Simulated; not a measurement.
# PtS2: what the settings do to the optical spectrum, part 2 of 2

Settings are changed, step by step, from a base run on PtS2.

DFT, LDA, plane-wave PAW, default files, scalar-relativistic, independent-particle optical response without local fields.

So far, electronic dielectric constant ε∞, mean over x, y and z (by symmetry where fewer were run): step 2 (spectrum) 18.7.

## 6. Scissors of 1.6 eV

A scissors shift moves all empty bands up rigidly, as a cheap stand-in for the quasiparticle correction.

Contents of input.yaml:

```yaml
crystal:
  lattice:
    - [3.5432, 0.0, 0.0]
    - [-1.7716, 3.0685012107, 0.0]
    - [0.0, 0.0, 5.0388]
  atoms:
    - { symbol: Pt, position: [0.0, 0.0, 0.0] }
    - { symbol: S, position: [0.6666666667, 0.3333333333, 0.773] }
    - { symbol: S, position: [0.3333333333, 0.6666666667, 0.227] }
kpoints:
  mp_grid: { grid: [8, 8, 5] }
scf:
  occupations: { method: fixed }
hamiltonian:
  xc: lda
  pseudopotentials: { kind: paw }
output:
  optics:
    e_range: [0, 14]
    de: 0.05
    sigma: 0.1
    scissors: 1.6
    nscf_kmesh: { grid: [12, 12, 6] }
    bands: { spectra_wanted_up_to: 14 }
```

On the command line:

```console
> dft run input.yaml --threads 4 --pin off --max-ram 8192MiB --backend cpu --events-out ev --progress --plain --runs-dir out
```

Numbers of over 12 decimals in the logs are rounded to 6 here.

Output:

```text
[...]
Crystal: 3 atoms, lattice volume = 54.783 Å³
Basis set: ecut = 420 eV, 1043 PW (Γ)
Bands: 19, of which v1, the nominal top of the filled ones, is band 15 counted from 1 (14 counted from 0)
[...]
k-points: 40 of 320
[...]
SCF 1 converged in 10 iterations: F = -13985.302559 eV  dr2 = 3.03e-13
[...]
SCF converged after 10 iterations
Free energy (F): -13985.302559 eV
[...]
Fermi energy:    10.688737 eV
[...]
(head of the table of spectra)
# eps_inf(xx yy zz) = 13.771046 13.771046 9.045540
# eps_inf_bands = all
# eps_inf_summed_bands(xx yy zz) = 13.642434 13.642434 8.907734
# eps_inf_completed(xx yy zz) = 13.771046 13.771046 9.045540
# k_sum = mesh_cells
# eps2_relative_error = 0.0029
# eps_inf_relative_error = 0.0039
# f_sum_n_eff(xx yy zz) = 19.588425 19.588425 19.120575 of n_electrons = 30.000000
# f_sum_n_eff_momentum_only(xx yy zz) = 19.832197 19.832197 19.463652
# n_bands = 33
# n_bands_set_by = photon_energy
# valid_up_to_ev = 21.454966
# evaluated_top_ev = 124.250000
# all_electron_strengths = true
# band_completion = completed
# lanczos_steps = 7
# wanted_up_to_ev = 14.000000
# change_inside_cells = 0.0002 (estimated)
```

The job ended after 52 s (4 threads of AMD EPYC (Zen 3), shared host; peak memory 1 GiB).

Numbers from this step:

```
electronic dielectric constant ε∞, mean over x, y and z (by symmetry where fewer were run)                                                          : 12.20
absorption onset, first axis (α over 10⁴ cm⁻¹, or the direct gap if that lies higher)                                                               : 2.621 eV
main peak of Im epsilon, first axis                                                                                                                 : 3.274 eV
photocurrent from vertical transitions in a film 500 nm thick on a perfect mirror (two passes), AM1.5G, no front reflection, all carriers collected : 4.810 mA/cm²
least direct gap on the mesh                                                                                                                        : 2.621 eV
bands summed                                                                                                                                        : 33
spectra valid up to                                                                                                                                 : 21.45 eV
electrons in the f-sum                                                                                                                              : 19.59
```

The runs together, line E ∥ x or y. Im ε, E ∥ x or y against photon energy; read off at these points:

```
photon energy (eV)  base run  scissors of 1.6 eV
             0.500         0                   0
             0.750     0.142                   0
             1.000      2.08                   0
             1.250      4.91                   0
             1.500      20.3                   0
             1.650      28.1                   0
             1.750      25.8                   0
             2.000      21.6                   0
             2.200      27.7              5.6e-4
             2.250      27.5             0.00543
             2.500      24.0                1.28
             2.750      21.6                3.33
             3.000      18.9                12.1
             3.250      19.0                28.1
             3.500      17.1                20.9
             3.750      13.3                27.0
             3.800      12.9                27.7
             4.000      10.9                25.8
             4.250      8.59                22.2
             4.500      6.78                19.6
             4.750      5.52                19.0
             5.000      4.45                19.3
             5.250      4.22                13.7
             5.500      4.75                11.7
             5.750      5.59                9.56
             6.000      5.23                7.47
             6.250      5.21                5.84
             6.500      6.31                5.00
             6.750      7.98                4.20
             7.000      8.26                4.38
             7.250      7.14                5.24
             7.500      7.49                5.45
             7.750      8.59                5.01
             8.000      7.77                5.91
             8.250      7.35                7.29
             8.500      6.91                8.01
             8.750      5.38                7.70
             9.000      3.49                7.25
             9.250      2.88                8.15
             9.500      2.49                8.08
             9.750      2.37                7.34
            10.000      2.51                7.56
            10.250      3.10                6.01
            10.500      3.39                4.09
            10.750      3.11                3.07
            11.000      3.46                2.60
            11.250      3.31                2.42
            11.500      3.95                2.41
            11.750      4.33                2.88
            12.000      4.14                3.42
            12.250      4.56                3.00
            12.350      4.70                3.11
            12.500      4.51                3.40
            12.750      3.91                3.33
            13.000      3.31                3.62
            13.250      3.17                4.26
            13.500      3.03                4.19
            13.750      2.93                4.33
            14.000      2.47                4.66
```

ε∞ goes from 18.7 to 12.2, the least direct gap goes from 1.02 to 2.62 eV, the onset goes from 1.02 to 2.62 eV and the main peak goes from 1.67 to 3.27 eV, at about the same cost.

## 7. Scissors of 2 eV

input.yaml: that of step 6 with these lines changed.

```diff
@@ -21,3 +21,3 @@
     sigma: 0.1
-    scissors: 1.6
+    scissors: 2.0
     nscf_kmesh: { grid: [12, 12, 6] }
```

Output:

```text
[...]
Crystal: 3 atoms, lattice volume = 54.783 Å³
Basis set: ecut = 420 eV, 1043 PW (Γ)
Bands: 19, of which v1, the nominal top of the filled ones, is band 15 counted from 1 (14 counted from 0)
[...]
k-points: 40 of 320
[...]
SCF 1 converged in 10 iterations: F = -13985.302559 eV  dr2 = 3.03e-13
[...]
SCF converged after 10 iterations
Free energy (F): -13985.302559 eV
[...]
Fermi energy:    10.688737 eV
[...]
(head of the table of spectra)
# eps_inf(xx yy zz) = 12.774850 12.774850 8.468013
# eps_inf_bands = all
# eps_inf_summed_bands(xx yy zz) = 12.641233 12.641233 8.324251
# eps_inf_completed(xx yy zz) = 12.774850 12.774850 8.468013
# k_sum = mesh_cells
# eps2_relative_error = 0.0029
# eps_inf_relative_error = 0.0039
# f_sum_n_eff(xx yy zz) = 19.400745 19.400745 18.901709 of n_electrons = 30.000000
# f_sum_n_eff_momentum_only(xx yy zz) = 19.669777 19.669777 19.273122
# n_bands = 32
# n_bands_set_by = photon_energy
# valid_up_to_ev = 19.339053
# evaluated_top_ev = 123.750000
# all_electron_strengths = true
# band_completion = completed
# lanczos_steps = 7
# wanted_up_to_ev = 14.000000
# change_inside_cells = 0.0003 (estimated)
```

The job ended after 47 s (4 threads; peak memory 1 GiB; 3 min of CPU time).

This step gave:

- electronic dielectric constant ε∞, mean over x, y and z (by symmetry where fewer were run): 11.34
- absorption onset, first axis (α over 10⁴ cm⁻¹, or the direct gap if that lies higher): 3.021 eV
- main peak of Im epsilon, first axis: 3.674 eV
- photocurrent from vertical transitions in a film 500 nm thick on a perfect mirror (two passes), AM1.5G, no front reflection, all carriers collected: 1.751 mA/cm²
- least direct gap on the mesh: 3.021 eV
- bands summed: 32
- spectra valid up to: 19.34 eV
- electrons in the f-sum: 19.40

The Im ε, E ∥ x or y has structure finer than the step of the table below, so its rows give means over 0.5 eV, whole bins alone (the curve runs from 0 to 14 eV). Peaks (eV: height): base run 1.65: 28.1, 2.20: 27.7, 7.75: 8.59; scissors of 2 eV 3.65: 28.1, 4.20: 27.7, 9.75: 8.59.

The runs together, line E ∥ x or y. The Im ε, E ∥ x or y by photon energy; means over each step:

```
photon energy (eV)  base run  scissors of 2 eV
               0.5    0.0111                 0
               1.0      2.14                 0
               1.5      18.5                 0
               2.0      23.7                 0
               2.5      24.3            0.0110
               3.0      19.5              2.14
               3.5      16.7              18.5
               4.0      10.9              23.7
               4.5      6.86              24.3
               5.0      4.66              19.5
               5.5      4.78              16.7
               6.0      5.30              10.9
               6.5      6.44              6.86
               7.0      7.94              4.66
               7.5      7.62              4.78
               8.0      7.82              5.30
               8.5      6.78              6.44
               9.0      3.75              7.94
               9.5      2.55              7.62
              10.0      2.61              7.82
              10.5      3.22              6.78
              11.0      3.35              3.75
              11.5      3.89              2.55
              12.0      4.27              2.61
              12.5      4.44              3.22
              13.0      3.42              3.35
              13.5      3.04              3.89
```

ε∞ goes from 18.7 to 11.3, the least direct gap goes from 1.02 to 3.02 eV, the onset goes from 1.02 to 3.02 eV and the main peak goes from 1.67 to 3.67 eV, at about the same cost.

## 8. Cost and result

Times are for 4 threads of AMD EPYC (Zen 3), shared host. Results by setting:

```
no.                 run  absorption onset, first axis (α over 10⁴ cm⁻¹, or the direct gap if that lies higher) (eV)  main peak of Im epsilon, first axis (eV)  electronic dielectric constant ε∞, mean over x, y and z (by symmetry where fewer were run)  time  memory (GiB)
  1            spectrum                                                                                       1.021                                     1.674                                                                                       18.67  56 s           1.0
  2  scissors of 0.4 eV                                                                                       1.421                                     2.074                                                                                       16.27  51 s           1.0
  3  scissors of 0.8 eV                                                                                       1.821                                     2.474                                                                                       14.55  52 s           1.0
  4  scissors of 1.2 eV                                                                                       2.221                                     2.874                                                                                       13.24  50 s           1.0
  5  scissors of 1.6 eV                                                                                       2.621                                     3.274                                                                                       12.20  52 s           1.0
  6    scissors of 2 eV                                                                                       3.021                                     3.674                                                                                       11.34  47 s           1.0
```

## 9. Results

| Quantity | Value |
| --- | --- |
| electronic dielectric constant ε∞, mean over x, y and z (by symmetry where fewer were run) (independent particles) | 18.7 |
| absorption onset, first axis (α over 10⁴ cm⁻¹, or the direct gap if that lies higher) | 1.02 eV |
| main peak of Im epsilon, first axis | 1.67 eV |
| photocurrent from vertical transitions in a film 500 nm thick on a perfect mirror (two passes), AM1.5G, no front reflection, all carriers collected | 46.7 mA/cm² |

ε∞ moves most in “scissors of 2 eV” (-39 %), “scissors of 1.6 eV” (-35 %) and “scissors of 1.2 eV” (-29 %). Lines 0.1 eV wide carry a tail of absorption under the direct gap, past the threshold already at 0.88 eV. Across the runs of step 8 the absorption onset, first axis (α over 10⁴ cm⁻¹, or the direct gap if that lies higher) runs from 1.02 eV (spectrum) to 3.02 eV (scissors of 2 eV). Excitons and phonon-assisted transitions are missing, and so are local fields; LDA gaps are as a rule too small, which pulls the onset down and ε∞ up. In the base run ε includes the program's bounded estimate of what the bands above those summed add. Spin-orbit coupling is left out although heavy atoms are present.

[Logs are printed without paths, hosts, clocks, repeated set-up lines and the standing remarks that a program may print on its own settings, such as how far it seeks lower states.]

[Hosts, paths, dates, database ids (printed as entryN), source tags and the programs' standing remarks are cut or masked in the printed files.]
